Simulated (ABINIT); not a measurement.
# PtSe2 (P-3m1): making up for missing bands

Aim: few bands, with and without a completion of the sum over empty states, for PtSe2 (P-3m1).

Method: PBE and many-body steps on it, plane waves, in ABINIT 10.8.3.

## (1) Set-up

Symmetry: P-3m1, No. 164, trigonal system. Conventional cell: a = 3.717 Å, b = 3.717 Å, c = 5.820 Å, α = 90.00°, β = 90.00°, γ = 120.00°. Nearest to Pt lie 6 Se at 2.52 Å. Se has 3 Pt at 2.52 Å nearest. Farther neighbours and most contacts between anions are not listed.

The cell and positions are those that the Materials Project relaxed with its own functionals (PBE, PBE+U or r2SCAN), kept fixed. Spin-orbit coupling is left out unless a step names it.

## (2) Empty states on the mesh, 3×3×2 mesh, 264 bands

This step: ABINIT 10.8.3; DFT, PBE, plane waves, norm-conserving pseudopotentials.

The sums over transitions need many empty states on a uniform mesh; this step solves for them.

run.abi reads:

```
acell 3*1.0 Angstrom
rprim 
  3.717306547987 0.000000000003 0.000000000000
  -1.858653273996 3.219281904210 0.000000000000
  0.000000000000 0.000000000000 5.820074020000
ntypat 2
znucl 78 34
natom 3
typat 1 2 2
xred 
  0.000000000000 0.000000000000 0.000000000000
  0.666666666667 0.333333333333 0.774611840000
  0.333333333333 0.666666666667 0.225388160000
pp_dirpath "pseudos"
pseudos "Pt.upf, Se.upf"
ecut 48
ngkpt 3 3 2
nshiftk 1
shiftk 0 0 0
kptopt 1
chksymbreak 0
iscf -2
irdden 1
istwfk *1
nband 264
nbdbuf 24
tolwfr 1e-09
nstep 60
prtvol 0
indata_prefix "in"
outdata_prefix "out"
tmpdata_prefix "tmp"
```

The run is started by

```console
$ OMP_NUM_THREADS=1 mpirun -n 6 abinit run.abi > log
```

Numbers of over 12 decimals in the logs are rounded to 6 here.

The program printed:

```text
.Version 10.8.3 of ABINIT. v10.8.2 released Aug 2026.

 Symmetries : space group P-3 m 1 (#164); Bravais hP (primitive hexag.)
[... echo of the input left out ...]
== DATASET  1 ==================================================================
-   mpi_nproc: 6, omp_nthreads: 1 (-1 if OMP is not activated)

--- !DatasetInfo
iteration_state: {dtset: 1, }
dimensions: {natom: 3, nkpt: 6, mband: 264, nsppol: 1, nspinor: 1, nspden: 1, mpw: 7482, }
cutoff_energies: {ecut:  48.0, pawecutdg:  -1.0, }
[...]
4.32310    4.34738    4.40594    4.41849    4.44077    4.44078    4.44944    4.44944
   4.48769    4.48835    4.48839    4.50163    4.50185    4.52935    4.53605    4.58404
 prteigrs : prtvol=0 or 1, do not print more k-points.

== END DATASET(S) ==============================================================
================================================================================

 -outvars: echo values of variables after computation  --------
            nband         264
             nkpt           6
          spgroup         164
 [... the other variables as echoed above ...]

 Calculation completed.
```

Run time: 4 min. Hardware: 6 MPI ranks of Arm Neoverse N1, shared host; peak memory 0.77 GiB; 24 min of CPU time.

Numbers from this step:

| Item | Value |
| --- | --- |
| gap | 0.7429 eV |
| k of the valence top | 0, 0, 0 |
| k of the conduction bottom | 0.3333, 0.3333, 0 |
| least direct gap | 2.107 eV |
| k points computed | 6 |
| lowest point of the top converged band, above the valence top | 109.0749 eV |

On this mesh the gap is 0.743 eV.

The density comes from a self-consistent run that is not shown.

## (3) Screening, 3×3×2 mesh, 240 bands, screening to 190.5 eV

The RPA dielectric matrix is built and inverted for each q.

This step: RPA screening on PBE, plane waves, norm-conserving pseudopotentials.

Edit run.abi of step 2 so:

```diff
@@ -21,10 +21,11 @@
 chksymbreak 0
-iscf -2
-irdden 1
 istwfk *1
-nband 264
-nbdbuf 24
-tolwfr 1e-09
-nstep 60
-prtvol 0
+occopt 1
+irdwfk 1
+optdriver 3
+nband 240
+ecuteps 7
+inclvkb 2
+awtr 1
+symchi 1
 indata_prefix "in"
```

The run is started by

```console
$ OMP_NUM_THREADS=1 mpirun -n 8 abinit run.abi > log
```

The program printed:

```text
.Version 10.8.3 of ABINIT. v10.8.2 released Aug 2026.

 Symmetries : space group P-3 m 1 (#164); Bravais hP (primitive hexag.)
[... echo of the input left out ...]
== DATASET  1 ==================================================================
-   mpi_nproc: 8, omp_nthreads: 1 (-1 if OMP is not activated)

--- !DatasetInfo
iteration_state: {dtset: 1, }
dimensions: {natom: 3, nkpt: 6, mband: 240, nsppol: 1, nspinor: 1, nspden: 1, mpw: 7482, }
cutoff_energies: {ecut:  48.0, pawecutdg:  -1.0, }
electrons: {nelect:   6.60000000E+01, charge:   0.00000000E+00, occopt:   1.00000000E+00, tsmear:   1.00000000E-02, }

 SCREENING: Calculation of the susceptibility and dielectric matrices

 Based on a program developped by R.W. Godby, V. Olevano, G. Onida, and L. Reining.
 Incorporated in ABINIT by V. Olevano, G.-M. Rignanese, and M. Torrent.
.Using double precision arithmetic ; gwpc =  8

[... cell and pseudopotentials left out ...]
--------------------------------------------------------------------------------

 ==== K-mesh for the wavefunctions ====
 Number of points in the irreducible wedge :     6
[... list of points left out ...]
 Together with 12 symmetry operations and time-reversal symmetry
 yields    18 points in the full Brillouin Zone.

 ==== Q-mesh for the screening function ====
 Number of points in the irreducible wedge :     6
[... list of points left out ...]
 Together with 12 symmetry operations and time-reversal symmetry
 yields    18 points in the full Brillouin Zone.

 setmesh: FFT mesh size selected  =    27x   27x   48
          total number of points  =        34992

 vcoul_init : cutoff-mode = AUXILIARY_FUNCTION
 q-points for optical limit:   1
     1)      0.000010    0.000020    0.000030

- screening: taking advantage of time-reversal symmetry
- Maximum band index for partially occupied states nbvw = 33
- Remaining bands to be divided among processors   nbcw = 207
- Number of bands treated by each node ~25

 Number of electrons calculated from density =   66.0000; Expected =   66.0000
 average of density, n =  0.140421
 r_s =    1.1935
 omega_plasma =   36.1469 [eV]

 calculating chi0 at frequencies [eV] :
  1    0.000000E+00    0.000000E+00
  2    0.000000E+00    3.614692E+01

--------------------------------------------------------------------------------
  q-point number  1        q = ( 0.000000, 0.000000, 0.000000) [r.l.u.]
--------------------------------------------------------------------------------
[... chi0 elements left out ...]
 For q-point:  0.000010 0.000020 0.000030
  dielectric constant =  10.8906
  dielectric constant without local fields =  13.5470

  Average fulfillment of the sum rule on Im[epsilon] for q-point    1 :     56.55  [%]
[... wings left out ...]
  q-point number  2        q = ( 0.333333, 0.000000, 0.000000) [r.l.u.]
--------------------------------------------------------------------------------
[... chi0 elements left out ...]
  Average fulfillment of the sum rule on Im[epsilon] for q-point    2 :     59.47  [%]

 [... 4 further q-points ...]
```

Wall time 2.7 min (8 MPI ranks); peak memory 2.7 GiB.

Numbers from this step:

* ε∞ with local fields, on this mesh, along the program's q direction: 10.89
* the same without local fields: 13.55
* plasma frequency: 36.15 eV
* plane waves in the screening matrix: 403

Local fields lower ε∞ by 20 %. On a Γ-centred mesh this coarse the value itself is usually too large, while a short band sum pulls it down.

## (4) 240 bands

The self-energy is evaluated for the states that the input lists, and the levels follow from it, in one-shot runs by the linearised quasiparticle equation.

This step: G0W0 on PBE, plane waves, norm-conserving pseudopotentials.

Edit run.abi of step 3 so:

```diff
@@ -24,8 +24,19 @@
 irdwfk 1
-optdriver 3
+optdriver 4
 nband 240
+gwcalctyp 0
+ecutsigx 48
+symsigma 1
+nkptgw 3
+kptgw 
+  0.0000000000 0.0000000000 0.0000000000
+  0.3333333333 0.3333333333 0.0000000000
+  0.3333333333 0.0000000000 0.5000000000
+bdgw 
+  31 35
+  32 35
+  32 35
 ecuteps 7
-inclvkb 2
-awtr 1
-symchi 1
+irdscr 1
+ppmodel 1
 indata_prefix "in"
```

The program printed:

```text
.Version 10.8.3 of ABINIT. v10.8.2 released Aug 2026.

 Symmetries : space group P-3 m 1 (#164); Bravais hP (primitive hexag.)
[... echo of the input left out ...]
== DATASET  1 ==================================================================
-   mpi_nproc: 8, omp_nthreads: 1 (-1 if OMP is not activated)

--- !DatasetInfo
iteration_state: {dtset: 1, }
dimensions: {natom: 3, nkpt: 6, mband: 240, nsppol: 1, nspinor: 1, nspden: 1, mpw: 7482, }
cutoff_energies: {ecut:  48.0, pawecutdg:  -1.0, }
electrons: {nelect:   6.60000000E+01, charge:   0.00000000E+00, occopt:   1.00000000E+00, tsmear:   1.00000000E-02, }

 SIGMA: Calculation of the GW corrections

 Based on a program developped by R.W. Godby, V. Olevano, G. Onida, and L. Reining.
 Incorporated in ABINIT by V. Olevano, G.-M. Rignanese, and M. Torrent.
.Using double precision arithmetic ; gwpc =  8

[... cell and pseudopotentials left out ...]
--------------------------------------------------------------------------------

 ==== K-mesh for the wavefunctions ====
 Number of points in the irreducible wedge :     6
[... list of points left out ...]
 Together with 12 symmetry operations and time-reversal symmetry
 yields    18 points in the full Brillouin Zone.

 ==== Q-mesh for screening function ====
 Number of points in the irreducible wedge :     6
[... list of points left out ...]
 Together with 12 symmetry operations and time-reversal symmetry
 yields    18 points in the full Brillouin Zone.

 vcoul_init : cutoff-mode = AUXILIARY_FUNCTION
 q-points for optical limit:   1
     1)      0.000010    0.000020    0.000030
 setmesh: FFT mesh size selected  =    40x   40x   72
          total number of points  =       115200

 Number of electrons calculated from density =   66.0000; Expected =   66.0000
 average of density, n =  0.140421
 r_s =    1.1935
 omega_plasma =   36.1469 [eV]

 === KS Band Gaps ===
  >>>> For spin  1
   Minimum direct gap =   2.1068 [eV], located at k-point      :   0.3333  0.0000  0.5000
   Fundamental gap    =   0.7429 [eV], Top of valence bands at :   0.0000  0.0000  0.0000
                                       Bottom of conduction at :   0.3333  0.3333  0.0000
 SIGMA fundamental parameters:
 PLASMON POLE MODEL  1
 number of plane-waves for SigmaX                 7415
 number of plane-waves for SigmaC and W            403
 number of plane-waves for wavefunctions          7415
 number of bands                                   240
 number of independent spin polarizations            1
 number of spinorial components                      1
 number of k-points in IBZ                           6
 number of q-points in IBZ                           6
 number of symmetry operations                      12
 number of k-points in BZ                           18
 number of q-points in BZ                           18
 number of frequencies for dSigma/dE                 9
 frequency step for dSigma/dE [eV]                0.25
 number of omega for Sigma on real axis              0
 max omega for Sigma on real axis  [eV]           0.00
 zcut for avoiding poles [eV]                     0.10

 EPSILON^-1 parameters (SCR file):
 dimension of the eps^-1 matrix on file            403
 dimension of the eps^-1 matrix used               403
 number of plane-waves for wavefunctions          7415
 number of bands                                   240
 number of q-points in IBZ                           6
 number of frequencies                               2
 number of real frequencies                          1
 number of imag frequencies                          1

 matrix elements of self-energy operator (all in [eV])

 Perturbative Calculation

--- !SelfEnergy_ee
iteration_state: {dtset: 1, }
kpoint     : [   0.000,    0.000,    0.000, ]
spin       : 1
KS_gap     :    2.266
QP_gap     :    3.171
Delta_QP_KS:    0.905
data: !SigmaeeData |
     Band     E0 <VxcDFT>   SigX SigC(E0)      Z dSigC/dE  Sig(E)    E-E0       E
       31   6.421 -15.102 -16.685   1.084   0.801  -0.249 -15.501  -0.399   6.023
       32   6.421 -15.102 -16.685   1.084   0.801  -0.249 -15.501  -0.399   6.023
       33   6.958 -14.762 -15.735   0.567   0.799  -0.252 -15.086  -0.324   6.634
       34   9.224 -17.563 -13.929  -2.905   0.797  -0.255 -16.982   0.581   9.805
       35   9.224 -17.563 -13.929  -2.905   0.797  -0.255 -16.982   0.581   9.805

--- !SelfEnergy_ee
iteration_state: {dtset: 1, }
kpoint     : [   0.333,    0.333,    0.000, ]
spin       : 1
KS_gap     :    2.129
QP_gap     :    2.773
Delta_QP_KS:    0.643
data: !SigmaeeData |
     Band     E0 <VxcDFT>   SigX SigC(E0)      Z dSigC/dE  Sig(E)    E-E0       E
       32   5.572 -18.084 -21.248   2.956   0.792  -0.262 -18.248  -0.165   5.407
[...]
--- !SelfEnergy_ee
iteration_state: {dtset: 1, }
kpoint     : [   0.333,    0.000,    0.500, ]
spin       : 1
KS_gap     :    2.107
QP_gap     :    2.890
Delta_QP_KS:    0.784
data: !SigmaeeData |
     Band     E0 <VxcDFT>   SigX SigC(E0)      Z dSigC/dE  Sig(E)    E-E0       E
[...]
33   6.004 -15.784 -17.923   1.756   0.796  -0.256 -16.089  -0.305   5.699
       34   8.111 -17.172 -13.687  -2.888   0.801  -0.248 -16.694   0.478   8.589
       35   8.791 -17.047 -13.315  -3.053   0.798  -0.253 -16.505   0.542   9.333

== END DATASET(S) ==============================================================
================================================================================

 -outvars: echo values of variables after computation  --------
           etotal      0.0000000000E+00
            nband         240
             nkpt           6
          spgroup         164
 [... the other variables as echoed above ...]

 Calculation completed.
```

The job ended after 53 s (8 MPI ranks; peak memory 2.1 GiB).

This step gave:

```
G0W0 gap on the points computed              : 1.546 eV
starting gap on the mesh                     : 0.7429 eV
k of the valence top                         : 0, 0, 0
k of the conduction bottom                   : 0.3333, 0.3333, 0
Z at the valence top                         : 0.799
Z at the conduction bottom                   : 0.802
least direct G0W0 gap on the computed points : 2.773 eV
```

The gap on the mesh goes from 0.74 eV to 1.55 eV, a correction of +0.80 eV.

## (5) Screening, 3×3×2 mesh, 51 bands, screening to 190.5 eV

This step: RPA screening on PBE, plane waves, norm-conserving pseudopotentials.

Edit run.abi of step 4 so:

```diff
@@ -24,19 +24,8 @@
 irdwfk 1
-optdriver 4
-nband 240
-gwcalctyp 0
-ecutsigx 48
-symsigma 1
-nkptgw 3
-kptgw 
-  0.0000000000 0.0000000000 0.0000000000
-  0.3333333333 0.3333333333 0.0000000000
-  0.3333333333 0.0000000000 0.5000000000
-bdgw 
-  31 35
-  32 35
-  32 35
+optdriver 3
+nband 51
 ecuteps 7
-irdscr 1
-ppmodel 1
+inclvkb 2
+awtr 1
+symchi 1
 indata_prefix "in"
```

The program printed:

```text
.Version 10.8.3 of ABINIT. v10.8.2 released Aug 2026.

 Symmetries : space group P-3 m 1 (#164); Bravais hP (primitive hexag.)
[... echo of the input left out ...]
== DATASET  1 ==================================================================
-   mpi_nproc: 8, omp_nthreads: 1 (-1 if OMP is not activated)

--- !DatasetInfo
iteration_state: {dtset: 1, }
dimensions: {natom: 3, nkpt: 6, mband: 51, nsppol: 1, nspinor: 1, nspden: 1, mpw: 7482, }
cutoff_energies: {ecut:  48.0, pawecutdg:  -1.0, }
electrons: {nelect:   6.60000000E+01, charge:   0.00000000E+00, occopt:   1.00000000E+00, tsmear:   1.00000000E-02, }

 SCREENING: Calculation of the susceptibility and dielectric matrices

 Based on a program developped by R.W. Godby, V. Olevano, G. Onida, and L. Reining.
 Incorporated in ABINIT by V. Olevano, G.-M. Rignanese, and M. Torrent.
.Using double precision arithmetic ; gwpc =  8

[... cell and pseudopotentials left out ...]
--------------------------------------------------------------------------------

 ==== K-mesh for the wavefunctions ====
 Number of points in the irreducible wedge :     6
[... list of points left out ...]
 Together with 12 symmetry operations and time-reversal symmetry
 yields    18 points in the full Brillouin Zone.

 ==== Q-mesh for the screening function ====
 Number of points in the irreducible wedge :     6
[... list of points left out ...]
 Together with 12 symmetry operations and time-reversal symmetry
 yields    18 points in the full Brillouin Zone.

 setmesh: FFT mesh size selected  =    27x   27x   48
          total number of points  =        34992

 vcoul_init : cutoff-mode = AUXILIARY_FUNCTION
 q-points for optical limit:   1
     1)      0.000010    0.000020    0.000030

- screening: taking advantage of time-reversal symmetry
- Maximum band index for partially occupied states nbvw = 33
- Remaining bands to be divided among processors   nbcw = 18
- Number of bands treated by each node ~2

 Number of electrons calculated from density =   66.0000; Expected =   66.0000
 average of density, n =  0.140421
 r_s =    1.1935
 omega_plasma =   36.1469 [eV]

 calculating chi0 at frequencies [eV] :
  1    0.000000E+00    0.000000E+00
  2    0.000000E+00    3.614692E+01

--------------------------------------------------------------------------------
  q-point number  1        q = ( 0.000000, 0.000000, 0.000000) [r.l.u.]
--------------------------------------------------------------------------------
[... chi0 elements left out ...]
 For q-point:  0.000010 0.000020 0.000030
  dielectric constant =  10.6929
  dielectric constant without local fields =  13.3940

  Average fulfillment of the sum rule on Im[epsilon] for q-point    1 :     16.18  [%]
[... wings left out ...]
  q-point number  2        q = ( 0.333333, 0.000000, 0.000000) [r.l.u.]
--------------------------------------------------------------------------------
[... chi0 elements left out ...]
  Average fulfillment of the sum rule on Im[epsilon] for q-point    2 :     21.53  [%]

 [... 4 further q-points ...]
```

Elapsed: 37 s, on 8 MPI ranks; peak memory 1.8 GiB; 4.9 min of CPU time.

This step gave:

```
ε∞ with local fields, on this mesh, along the program's q direction : 10.69
the same without local fields                                       : 13.39
plasma frequency                                                    : 36.15 eV
plane waves in the screening matrix                                 : 403
```

[end of part 1 of 2]

[Paths, hosts, dates, memory and timing lines, banners, echoed tables and standing remarks are left out of the program output.]

[Logs are printed without paths, hosts, clocks, repeated set-up lines and the standing remarks that a program may print on its own settings, such as how far it seeks lower states.]

[Runs of the session that timed out or met a known fault of the program may be left out.]

[Hosts, paths, dates, database ids (printed as entryN), source tags and the programs' standing remarks are cut or masked in the printed files.]

[G0W0 gaps are taken among the corrected bands and points alone; a level outside them can change the order at an edge.]

[Where the unnamed code stands beside ABINIT at settings called matched, ABINIT's density can come from a denser mesh and the files from another edition; pairs whose starting gaps differed by over 0.03 eV were left out, so agreement reads better than it is.]
